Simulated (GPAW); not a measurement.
Planning a run of GPAW 26.7.0 on HfSeS (P3m1). The input:

```python
import json
import numpy as np
from gpaw.mpi import world
from gpaw import GPAW

calc = GPAW('gs.gpw').fixed_density(kpts={'size': (6, 6, 4), 'gamma': True},
    nbands=77,
    convergence={'bands': 66},
    txt='nscf.txt')
calc.write('full.gpw', mode='all')
res = {}
kpts = calc.get_ibz_k_points()
res['kpts'] = kpts
res['eigenvalues'] = [calc.get_eigenvalues(kpt=k) for k in range(len(kpts))]
res['n_electrons'] = calc.get_number_of_electrons()

if world.rank == 0:
    with open('result.json', 'w') as f:
        json.dump(res, f, default=lambda x: x.tolist())
```

```sh
mpirun -n 4 gpaw python run.py
```

The stored states that it reads are on a 6×6×4 mesh. It takes space group P3m1 (No. 156, trigonal). The conventional cell has a = 3.702 Å, b = 3.702 Å, c = 6.283 Å, α = 90.00°, β = 90.00°, γ = 120.00°. Nearest to Hf lie 3 S at 2.54 Å and 3 Se at 2.67 Å. Se has 3 Hf at 2.67 Å nearest. S has 3 Hf at 2.54 Å nearest. Farther neighbours and most contacts between anions are not listed.

Q: How long will it take on 4 MPI ranks of Intel Xeon 6975P-C (Granite Rapids), shared host, and how much memory?

It took 19 s; on shared hardware allow 9.4 s to 37 s. Peak host memory was 0.79 GiB.

[Paths, hosts, dates, memory and timing lines, banners, echoed tables and standing remarks are left out of the program output.]

[Logs are printed without paths, hosts, clocks, repeated set-up lines and the standing remarks that a program may print on its own settings, such as how far it seeks lower states.]

[Runs of the session that timed out or met a known fault of the program may be left out.]

[Hosts, paths, dates, database ids (printed as entryN), source tags and the programs' standing remarks are cut or masked in the printed files.]
